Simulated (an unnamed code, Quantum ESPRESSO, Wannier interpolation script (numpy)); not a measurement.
## MnRh: anisotropy of the anomalous Hall effect

The moments of MnRh are set along different axes. Does the Hall vector follow them, and does its size change?

Program: the unnamed code. Level of theory: PBEsol, plane waves, spinors with spin–orbit coupling; Wannier interpolation. Results are calculated unless marked as measured.

Most raw output is cut from this account.

## Step 1: Set-up

The structure is tetragonal, space group P4/mmm (No. 123). The conventional cell has a = 2.779 Å, b = 2.779 Å, c = 3.560 Å, α = 90.00°, β = 90.00°, γ = 90.00°. Nearest to Mn lie 8 Rh at 2.65 Å and 4 Mn at 2.78 Å. Nearest to Rh lie 8 Mn at 2.65 Å and 4 Rh at 2.78 Å. Farther neighbours are not listed.

The cell is taken from the Crystallography Open Database. 

## Step 2: The state with spin–orbit coupling, the unnamed code

Anomalous and spin Hall currents need spin–orbit coupling here, so the states are spinors from the start. The run fixes the density and the energy scale for the windows of the Wannier step. With the coupling on, the direction of the moments lowers the symmetry and decides which components may be finite. A path through the zone is solved too, as a test for the model.

Starting order: parallel moments, majority spin along (0.00, 0.00, 1.00).

input.yaml

```yaml
crystal:
  lattice:
    - [2.7789296501, 0.0, 0.0]
    - [0.0, 2.7789296501, 0.0]
    - [0.0, 0.0, 3.56]
  atoms:
    - { symbol: Mn, position: [0.0, 0.0, 0.0], spin: 3.5, spin_axis: [0.0, 0.0, 1.0] }
    - { symbol: Rh, position: [0.5, 0.5, 0.5] }
kpoints:
  mp_grid: { grid: [8, 8, 6] }
  band_path:
    path:
      - [0.0, 0.0, 0.0]
      - [0.0, 0.5, 0.0]
      - [0.5, 0.5, 0.0]
      - [0.0, 0.0, 0.0]
      - [0.0, 0.0, 0.5]
      - [0.0, 0.5, 0.5]
    npoints: 15
scf:
  occupations: { method: fermi_dirac, width: 0.05 }
  n_extra_bands: 22
  max_iter: 120
hamiltonian:
  xc: pbesol
  pseudopotentials: { kind: nc_fr }
magnetization:
  noncollinear: true
  spin_orbit: true
basis:
  ecutwfc: 1040.0
output:
  write_bands: true
  eigenvalues: true
checkpoint:
  write: ck
```

Launch:

```sh
$ dft run input.yaml --threads 2 --pin off --max-ram 6144MiB --backend cpu --events-out ev --progress --plain --runs-dir out
```

Elapsed: 60 s, on 2 threads of Arm Neoverse V2, shared host; peak memory 0.68 GiB.

This step gave:

```
Fermi energy  : 18.97 eV
magnetization : 3.513 μB
```

The run ends ferromagnetic, in the typed pattern.

The cutoff lies under the one recommended for these potentials, to save time; total energies need not be converged at it.

## Step 3: Overlaps and projections

The dense sums are done on a tight-binding model made from this coarse mesh. The frozen window covers the Fermi energy, where the model has to be best; the outer window reaches high to give the trial orbitals states to project on.

Trial orbitals: Mn 4s, Mn 4p, Mn 3d, Rh 5s, Rh 5p and Rh 4d (36 spinor functions). The windows are counted from the Fermi energy of the run before: outer to 43.4 eV above it, frozen to 3.0 eV.

input.yaml, the sections that differ from step 2:

```yaml
kpoints:
  mp_grid: { grid: [8, 8, 6] }
checkpoint:
  read: ck
  post_process_only: true
output:
  wannier:
    kmesh: [5, 5, 4]
    projections:
      - { species: Mn, l: s, shell: 4 }
      - { species: Mn, l: p, shell: 4 }
      - { species: Mn, l: d, shell: 3 }
      - { species: Rh, l: s, shell: 5 }
      - { species: Rh, l: p, shell: 5 }
      - { species: Rh, l: d, shell: 4 }
    seedname: w
    disentanglement:
      window: [10.74, 62.33]
      frozen_window: [10.74, 21.97]
      conv_tol: 1.0e-07
      mix: 0.5
    minimise: true
    conv_tol: 1.0e-05
    max_iter: 1500
    write_tb: true
    ahc: { kmesh: [15, 15, 12], sigma_tolerance_s_per_cm: 50.0 }
# crystal, scf, hamiltonian, magnetization, basis: as in step 2
```

Wall time 3.4 min (2 threads); peak memory 1.3 GiB.

This step gave:

| Property | Result |
| --- | --- |
| gauge-invariant spread | 25.07 Å² |
| total spread | 31.41 Å² |
| line searches of the spread | 51 |
| subspace iterations | 185 |
| mean miss of frozen states between mesh points | 0.004364 eV |

The run warns that some states missed the solver's threshold; the test on the path below shows whether that reached the model.

## Step 4: Interpolation on dense meshes

The Berry curvature peaks sharply where spin–orbit coupling splits states near the Fermi energy, so the sum is repeated on finer meshes, and a temperature smooths the occupation step.

A script picks the subspace from the projections, lowers the spread by a short descent, and takes spin and orbital operators from the orthonormalised projections. Pairs of states closer than 0.02 eV are damped in the spin and orbital sums (the key broadening serves the optics alone). Meshes are rounded to multiples of the Wannier mesh, and the results are averaged over the point group, which imposes its zeros and equalities. The tops of the windows are set anew from the energies on the Wannier mesh. Vectors are given as (σ_yz, σ_zx, σ_xy). The axis is that of the majority spin, which the programs print as a positive magnetization (up less down electrons); the magnetic moment of electrons points against their spin, so papers that count along it give the other sign.

berry.in

```
seed = w
model = projections
fermi_energy = 18.97336
temperature = 300
threads = 2
electrons = 16
moments = 0.000 0.000 3.101  -0.000 0.000 0.170
meshes = 20 20 16  45 45 36  65 65 52
reduce_mesh = true
outer_window = 10.74 62.28
frozen_window = 10.74 21.97
subspace_iterations = 15
spread_steps = 150
start = atomic
broadening = 0.05
plane = -0.5 -0.0 -0.5  1 0 0  0 0 1
plane_points = 61
node_window = 0.2
node_mesh = 14
tight_binding_limit = true
bands_file = bands.tsv
path = 0 0 0  0 0.5 0  0.5 0.5 0  0 0 0  0 0 0.5  0 0.5 0.5
check_window = 1.5
```

Launch:

```sh
$ python berry.py berry.in
```

The job ended after 77 s (2 threads; peak memory 0.43 GiB).

The model follows the run's bands within 1.5 eV of the Fermi energy to 14 meV r.m.s. and 101 meV at worst, inside the 50 and 400 meV that were set as limits.

On the meshes from coarse to fine the Hall conductivity along the spin axis at 300 K reads -1011, -1343 and -796 S/cm. The last step changes it by about 69 %, so the sum is not converged.

On the meshes from coarse to fine the spin Hall component z:xy at 300 K reads 378, 464 and 412 (hbar/e) S/cm. The last step changes it by about 13 %, so the sum is not converged.

T = 300 K, mesh [65, 65, 52]. Anomalous Hall conductivity, xy against shift of the Fermi energy, zero at the neutral filling:

shift of the Fermi energy (eV), anomalous Hall conductivity, xy (S/cm) and a bar from the least value:
```
    -1.50        944 ###########################
    -1.35       1166 ##############################
    -1.20        458 ######################
    -1.05         92 #################
    -0.95       -189 ##############
    -0.80       -390 ###########
    -0.65       -697 ########
    -0.50      -1357 
    -0.35      -1311 #
    -0.20      -1284 #
    -0.05       -561 #########
     0.00       -796 #######
     0.05      -1101 ###
     0.20      -1256 #
     0.35       -980 ####
     0.50       -551 ##########
     0.65       -592 #########
     0.80       -668 ########
     0.95       -417 ###########
     1.05       -374 ############
     1.20       -190 ##############
     1.35        -97 ###############
     1.50        -44 ################
```

T = 300 K, mesh [65, 65, 52]. Spin Hall conductivity, z:xy against shift of the Fermi energy, zero at the neutral filling:

```
shift of the Fermi energy (eV)  spin Hall conductivity, z:xy ((hbar/e) S/cm)
                         -1.50                                          71.4
                         -1.40                                           8.2
                         -1.35                                         -41.8
                         -1.25                                         -66.6
                         -1.20                                         -28.2
                         -1.10                                           7.5
                         -1.00                                          -104
                         -0.95                                          -155
                         -0.85                                          -264
                         -0.75                                          -185
                         -0.70                                         -36.2
                         -0.60                                           238
                         -0.55                                           387
                         -0.45                                           566
                         -0.35                                           572
                         -0.30                                           576
                         -0.20                                           465
                         -0.10                                           408
                         -0.05                                           402
                          0.00                                           412
                          0.05                                           463
                          0.10                                           518
                          0.20                                           539
                          0.30                                           432
                          0.35                                           396
                          0.45                                           353
                          0.55                                           289
                          0.60                                           235
                          0.70                                           171
                          0.75                                           206
                          0.85                                           181
                          0.95                                           143
                          1.00                                           126
                          1.10                                           118
                          1.20                                           122
                          1.25                                           140
                          1.35                                           206
                          1.40                                           243
                          1.50                                           195
```

## Step 5: SCF on spinors, the unnamed code

The moments are set along another axis, and the chain is run anew.

Starting order: parallel moments, majority spin along (1.00, 0.00, 0.00).

input.yaml, the sections that differ from step 3:

```yaml
crystal:
  lattice:
    - [2.7789296501, 0.0, 0.0]
    - [0.0, 2.7789296501, 0.0]
    - [0.0, 0.0, 3.56]
  atoms:
    - { symbol: Mn, position: [0.0, 0.0, 0.0], spin: 3.5, spin_axis: [1.0, 0.0, 0.0] }
    - { symbol: Rh, position: [0.5, 0.5, 0.5] }
kpoints:
  mp_grid: { grid: [8, 8, 6] }
  band_path:
    path:
      - [0.0, 0.0, 0.0]
      - [0.0, 0.5, 0.0]
      - [0.5, 0.5, 0.0]
      - [0.0, 0.0, 0.0]
      - [0.0, 0.0, 0.5]
      - [0.0, 0.5, 0.5]
    npoints: 15
output:
  write_bands: true
  eigenvalues: true
checkpoint:
  write: ck
# scf, hamiltonian, magnetization, basis: as in step 3
```

Launch:

```sh
$ dft run input.yaml --threads 2 --pin off --max-ram 6144MiB --backend cpu --events-out ev --progress --plain --runs-dir out
```

It took 87 s on 2 threads; peak memory 0.85 GiB.

This step gave:

```
Fermi energy  : 18.97 eV
magnetization : 3.510 μB
```

The run ends ferromagnetic, in the typed pattern.

## Step 6: The Wannier set

The Wannier step is made anew for this run.

Trial orbitals: Mn 4s, Mn 4p, Mn 3d, Rh 5s, Rh 5p and Rh 4d (36 spinor functions). The windows are counted from the Fermi energy of the run before: outer to 43.4 eV above it, frozen to 3.0 eV.

input.yaml, the sections that differ from step 5:

```yaml
kpoints:
  mp_grid: { grid: [8, 8, 6] }
checkpoint:
  read: ck
  post_process_only: true
output:
  wannier:
    kmesh: [5, 5, 4]
    projections:
      - { species: Mn, l: s, shell: 4 }
      - { species: Mn, l: p, shell: 4 }
      - { species: Mn, l: d, shell: 3 }
      - { species: Rh, l: s, shell: 5 }
      - { species: Rh, l: p, shell: 5 }
      - { species: Rh, l: d, shell: 4 }
    seedname: w
    disentanglement:
      window: [10.74, 62.33]
      frozen_window: [10.74, 21.97]
      conv_tol: 1.0e-07
      mix: 0.5
    minimise: true
    conv_tol: 1.0e-05
    max_iter: 1500
    write_tb: true
    ahc: { kmesh: [15, 15, 12], sigma_tolerance_s_per_cm: 25.0 }
# crystal, scf, hamiltonian, magnetization, basis: as in step 5
```

Run time: 5.7 min. Hardware: 2 threads; peak memory 1.3 GiB; 11 min of CPU time.

This step gave:

- gauge-invariant spread: 25.07 Å²
- total spread: 31.41 Å²
- line searches of the spread: 55
- subspace iterations: 185
- mean miss of frozen states between mesh points: 0.004367 eV

The run warns that some states missed the solver's threshold; the test on the path below shows whether that reached the model.

## Step 7: Sums over the zone

The script again builds its own model from the overlaps and sums it.

berry.in

```
seed = w
model = projections
fermi_energy = 18.97381
temperature = 300
threads = 2
electrons = 16
moments = 3.101 -0.000 -0.000  0.168 0.000 -0.000
meshes = 20 20 16  35 35 28  55 55 44
reduce_mesh = true
outer_window = 10.74 62.27
frozen_window = 10.74 21.97
subspace_iterations = 15
spread_steps = 150
start = atomic
broadening = 0.2
plane = -0.0 -0.5 -0.5  0 1 0  0 0 1
plane_points = 61
node_window = 0.2
node_mesh = 14
tight_binding_limit = true
bands_file = bands.tsv
path = 0 0 0  0 0.5 0  0.5 0.5 0  0 0 0  0 0 0.5  0 0.5 0.5
check_window = 1.5
```

Launch:

```sh
$ python berry.py berry.in
```

The job ended after 78 s (2 threads; peak memory 0.43 GiB).

The model follows the run's bands within 1.5 eV of the Fermi energy to 14 meV r.m.s. and 96 meV at worst, inside the 50 and 400 meV that were set as limits.

On the meshes from coarse to fine the Hall conductivity along the spin axis at 300 K reads -1396, -1062 and -1141 S/cm. The last step changes it by about 7 %.

On the meshes from coarse to fine the spin Hall component x:yz at 300 K reads 697, 535 and 518 (hbar/e) S/cm. The last step changes it by about 3 %.

[end of part 1 of 2]

[Logs and program files are shortened in this print: banners, set-up blocks, solver, clock and traceback lines can be left out without a mark of their own.]

[Logs are printed without paths, hosts, clocks, repeated set-up lines and the standing remarks that a program may print on its own settings, such as how far it seeks lower states.]

[Hosts, paths, dates, database ids (printed as entryN), source tags and the programs' standing remarks are cut or masked in the printed files.]

[Where a cell is said to come from a database of computed structures, the database is the Materials Project.]

[Lattice constants of own cells that a recipe calls measured were typed without a cited source.]

[This study's Quantum ESPRESSO runs used version 7.5.]
